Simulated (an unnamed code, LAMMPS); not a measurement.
## Liquid (Rb,Cs)F at 1080 K (72 atoms): a reference run and its variants

Density of this cell: 3.03 g/cm³. The cell holds 72 atoms: 18 Rb, 18 Cs and 36 F. Cell: a = 13.624 Å, b = 13.624 Å, c = 13.624 Å, α = 90.0°, β = 90.0°, γ = 90.0°. 72 atoms (18 Rb, 18 Cs, 36 F) placed at random at 3.03 g/cm³, melted at 1800 K for 10 ps at fixed volume with the Lennard-Jones and Coulomb ion parameters for SPC/E (Joung and Cheatham, J. Phys. Chem. B 112, 9020 (2008)), full charges. Snapshot at the end of a hold of 20 ps at 1080 K and fixed volume.

Geometry: as in the input.

Reference run: Kohn-Sham DFT, PBE, PAW (set soft_2), plane waves (unnamed code), cutoff 420 eV, Γ point, fixed occupations.

* r.m.s. force component: 0.4215 eV/Å
* pressure: 0.2272 GPa
* gap (highest filled to lowest empty level): 3.115 eV
* SCF cycles: 9
* time: 38 s on 4 threads of Arm Neoverse V2, shared host

Variants, in no order:
A. support functions medium, spacing 0.45 Å
B. support functions medium, spacing 0.325 Å
C. support functions low

**Question.** Rank the variants by how far their forces lie from the reference's, least first.

C, B, A.

| variant | Δ force, r.m.s. (meV/Å) | share of r.m.s. force (%) |
| --- | --- | --- |
| C. support functions low | 0.566 | 0.134 |
| B. support functions medium, spacing 0.325 Å | 23.3 | 5.52 |
| A. support functions medium, spacing 0.45 Å | 1384 | 328 |

[Hosts, paths, dates, database ids (printed as entryN), source tags and the programs' standing remarks are cut or masked in the printed files.]
